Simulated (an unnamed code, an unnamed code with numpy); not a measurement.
# BaC2: photoexcited carriers and the lattice, part 2 of 2

Aim: how do the phonons, stress and gap of BaC2 respond when electrons are lifted over the gap? The cell was relaxed beforehand at this level; its volume lies 8.6 % under that of the starting entry.

unnamed code; DFT LDA, scalar-relativistic, plane waves, PAW.

So far. Step 3 (Self-consistent run, excited electrons 0 e/cell): At this level the gap is 1.22 eV on the k-mesh of the self-consistent run, which can miss the band edges. The relaxed cell has a = 4.258, c = 7.114 Å (conventional setting).

## Step 7: Self-consistent run, excited carriers

input.yaml

```yaml
crystal:
  lattice:
    - [-2.1291233113, 2.1291233113, 3.5568106503]
    - [2.1291233113, -2.1291233113, 3.5568106503]
    - [2.1291233113, 2.1291233113, -3.5568106503]
  atoms:
    - { symbol: Ba, position: [0.0, 0.0, 0.0] }
    - { symbol: C, position: [0.5880806507, 0.5880806507, 0.0] }
    - { symbol: C, position: [0.4119193493, 0.4119193493, 0.0] }
kpoints:
  mp_grid: { grid: [12, 12, 12] }
hamiltonian:
  xc: lda
scf:
  occupations: { method: fermi_dirac, width: 0.026, conduction_electrons: 0.12 }
  n_extra_bands: 9
output:
  forces: true
  stress: true
  eigenvalues: true
  populations: true
```

The run is started by

```bash
$ dft run input.yaml --threads 4 --pin off --max-ram 8192MiB --backend cpu --events-out ev --progress --plain --runs-dir out
```

Numbers of over 12 decimals in the logs are rounded to 6 here.

Output:

```text
[...]
Crystal: 3 atoms, lattice volume = 64.494 Å³
Basis set: ecut = 420 eV, 1251 PW (Γ)
Bands: 19, of which v1, the nominal top of the filled ones, is band 9 counted from 1 (8 counted from 0)
Symmetry: 16 space group operations
[...]
k-points: 163 of 1728
[...]
k-point 2: bands = [... 5 lower, 2.5145, 3.0207, 3.7863, 4.0893, 7.5878, 9.2036, 9.8098, 10.8599, ... 6 higher]
  k-point 162: bands = [... 5 lower, 2.3100, 4.0252, 4.0252, 4.7650, 7.7230, 11.5276, 11.5523, 11.5523, ... 6 higher]
--- Löwdin populations: 3 sites ---
  site symbol       q [e]
     0     Ba      8.3642
     1      C      4.6799
     2      C      4.6799
  spilling = 0.015330 (of n_electrons = 18.000000)
[key lines of the parts left out:]
SCF converged after 8 iterations
Free energy (F): -6264.750142 eV
Fermi energy:    5.991803 (holes 5.034335, electrons 6.949271) eV
P = ⅓ Tr σ = -0.7030 GPa (-7.030 kbar)
```

The job ended after 3.6 s (4 threads of Intel Xeon Platinum 8259CL at 2.50GHz (Skylake/Cascade Lake), shared host; peak memory 0.49 GiB).

Forces of up to 0.36 eV/Å remain, so this geometry is not at rest at this level.

## Step 8: Phonons, excited electrons 0.12 e/cell

input.yaml: that of step 7 with these lines changed.

```diff
@@ -17,5 +17,5 @@
 output:
-  forces: true
-  stress: true
   eigenvalues: true
-  populations: true
+phonons:
+  method: fd
+  supercell: [1, 1, 1]
```

Output:

```text
[...]
Crystal: 3 atoms, lattice volume = 64.494 Å³
Basis set: ecut = 420 eV, 1251 PW (Γ)
Bands: 19, of which v1, the nominal top of the filled ones, is band 9 counted from 1 (8 counted from 0)
Symmetry: 16 space group operations
k-points: 163 of 1728
[...]
SCF iter   1: F=—  HF=-6265.638723 eV  |F-HF|=—  |Δ(HF+E_count)|=         —  Δρ=6.74e-2  dr2=2.71e0  ethr=3.10e-3  ⟨swp⟩=7.2  Hψ=21747  notcnv=0  defer=31
[...]
k-point 2: bands = [... 5 lower, 2.5145, 3.0208, 3.7863, 4.0893, 7.5878, 9.2037, 9.8098, 10.8599, ... 6 higher]
  k-point 162: bands = [... 5 lower, 2.3101, 4.0253, 4.0253, 4.7650, 7.7230, 11.5276, 11.5523, 11.5523, ... 6 higher]
[...]
ASR residual: 2.473e-4 → 0.000e0 eV/Å²; symmetrization residual: 7.157e-5 eV/Å²
  largest component of a force at the reference: 3.6e-1 eV/Å
  ASR residual per site (eV/Å²): 1.63e-4 2.47e-4 2.47e-4
  Γ frequencies (cm⁻¹): 0.00 0.00 0.00 92.03 92.03 184.07 184.07 208.49 1877.54
[...]
[key lines of the parts left out:]
SCF converged after 10 iterations
Free energy (F): -6264.750142 eV
Fermi energy:    5.991813 (holes 5.034353, electrons 6.949274) eV
```

It took 28 s on 4 threads; peak memory 0.98 GiB; 1.8 min of CPU time.

## Step 9: Self-consistent run, excited carriers

input.yaml, the sections that differ from step 8:

```yaml
scf:
  occupations: { method: fermi_dirac, width: 0.026, conduction_electrons: 0.3 }
  n_extra_bands: 9
output:
  forces: true
  stress: true
  eigenvalues: true
  populations: true
# crystal, kpoints, hamiltonian: as in step 8
# phonons: removed
```

Output:

```text
[...]
Crystal: 3 atoms, lattice volume = 64.494 Å³
Basis set: ecut = 420 eV, 1251 PW (Γ)
Bands: 19, of which v1, the nominal top of the filled ones, is band 9 counted from 1 (8 counted from 0)
Symmetry: 16 space group operations
[...]
k-points: 163 of 1728
[...]
k-point 2: bands = [... 5 lower, 2.3547, 2.8995, 3.6409, 3.9661, 7.5460, 9.1417, 9.8273, 10.8494, ... 6 higher]
  k-point 162: bands = [... 5 lower, 2.1765, 3.9030, 3.9030, 4.5732, 7.7385, 11.4410, 11.4410, 11.5077, ... 6 higher]
--- Löwdin populations: 3 sites ---
  site symbol       q [e]
     0     Ba      8.3389
     1      C      4.6673
     2      C      4.6673
  spilling = 0.018140 (of n_electrons = 18.000000)
[key lines of the parts left out:]
SCF converged after 8 iterations
Free energy (F): -6264.347196 eV
Fermi energy:    6.085330 (holes 4.798401, electrons 7.372259) eV
P = ⅓ Tr σ = -1.5184 GPa (-15.184 kbar)
```

The job ended after 3.5 s (4 threads; peak memory 0.5 GiB; 13 s of CPU time).

## Step 10: Phonons, excited electrons 0.3 e/cell

input.yaml: that of step 9 with these lines changed.

```diff
@@ -17,5 +17,5 @@
 output:
-  forces: true
-  stress: true
   eigenvalues: true
-  populations: true
+phonons:
+  method: fd
+  supercell: [1, 1, 1]
```

Output:

```text
[...]
Crystal: 3 atoms, lattice volume = 64.494 Å³
Basis set: ecut = 420 eV, 1251 PW (Γ)
Bands: 19, of which v1, the nominal top of the filled ones, is band 9 counted from 1 (8 counted from 0)
Symmetry: 16 space group operations
k-points: 163 of 1728
[...]
SCF iter   1: F=—  HF=-6265.082533 eV  |F-HF|=—  |Δ(HF+E_count)|=         —  Δρ=6.13e-2  dr2=2.24e0  ethr=3.10e-3  ⟨swp⟩=7.2  Hψ=21747  notcnv=0  defer=31
[...]
k-point 162: bands = [... 5 lower, 2.1765, 3.9030, 3.9030, 4.5732, 7.7385, 11.4410, 11.4410, 11.5077, ... 6 higher]
[...]
ASR residual: 2.386e-4 → 0.000e0 eV/Å²; symmetrization residual: 7.343e-5 eV/Å²
  largest component of a force at the reference: 9.3e-1 eV/Å
  ASR residual per site (eV/Å²): 1.49e-4 2.39e-4 2.39e-4
  Γ frequencies (cm⁻¹): 0.00 0.00 0.00 118.67 118.67 200.56 200.56 220.08 1870.84
[...]
[key lines of the parts left out:]
SCF converged after 10 iterations
Free energy (F): -6264.347196 eV
Fermi energy:    6.085333 (holes 4.798407, electrons 7.372259) eV
```

Wall time 28 s (4 threads); peak memory 0.98 GiB; 1.7 min of CPU time.

## Step 11: The series

This step: DFT LDA, scalar-relativistic, plane waves, PAW (unnamed code with numpy post-processing).

At the cell of the ground state; adiabatic phonons, no LO-TO term. Series, by row:

```csv
x electrons a cell held in the conduction bands (e/cell),carriers (cm^-3),pressure change (GPa),gap between the band sets (eV),Fermi level - valence top (eV),largest force component (eV/Å),highest Γ mode (cm⁻¹),lowest optical Γ mode (cm⁻¹),lowest mode off Γ (cm⁻¹)
0,0,0,1.222,-,1.00e-4,1883,149.8,-
0.03,4.65e20,-0.193,1.247,-,0.0879,1881,127.7,-
0.12,1.86e21,-0.698,1.322,-,0.3553,1878,92,-
0.3,4.65e21,-1.513,1.472,-,0.9271,1871,118.7,-
```

Table of frequency by x electrons a cell held in the conduction bands:

```csv
x electrons a cell held in the conduction bands (e/cell),highest Γ mode (cm⁻¹),lowest optical Γ mode (cm⁻¹)
0.000,1883,150
0.030,1881,128
0.120,1878,92
0.300,1871,119
```

## Step 12: Outcome

```json
{
  "x electrons a cell held in the conduction bands (e/cell), first and last": "0 and 0.3",
  "carriers (cm^-3), first and last": "0 and 4.65e21",
  "pressure change (GPa), first and last": "0 and -1.513",
  "gap between the band sets (eV), first and last": "1.222 and 1.472",
  "largest force component (eV/Å), first and last": "1.00e-4 and 0.9271",
  "highest Γ mode (cm⁻¹), first and last": "1883 and 1871",
  "lowest optical Γ mode (cm⁻¹), first and last": "149.8 and 118.7"
}
```

With 0.3 excited electrons a cell the highest zone-centre frequency falls by 0.6 %. The highest zone-centre frequency goes from 1883 to 1871 cm⁻¹ at the last point. At the last point the carriers lower the mean pressure on the clamped cell by 1.5 GPa. Frequencies are ranked by size, not followed by pattern, so where modes cross a single mode can soften far more than these figures show. In the members of the series only the zone centre was solved for the phonons. The ions stay at their ground-state places. The gap column is the Kohn–Sham value and leaves out the change in screened exchange among the carriers. Electrons and holes keep separate Fermi levels, as after a light pulse and before recombination. Spin–orbit coupling is left out, which can shift and split bands of the heavier elements.

[Launcher and loader lines and one remark on files are left out of these logs.]

[Logs are printed without paths, hosts, clocks, repeated set-up lines and the standing remarks that a program may print on its own settings, such as how far it seeks lower states.]

[Hosts, paths, dates, database ids (printed as entryN), source tags and the programs' standing remarks are cut or masked in the printed files.]
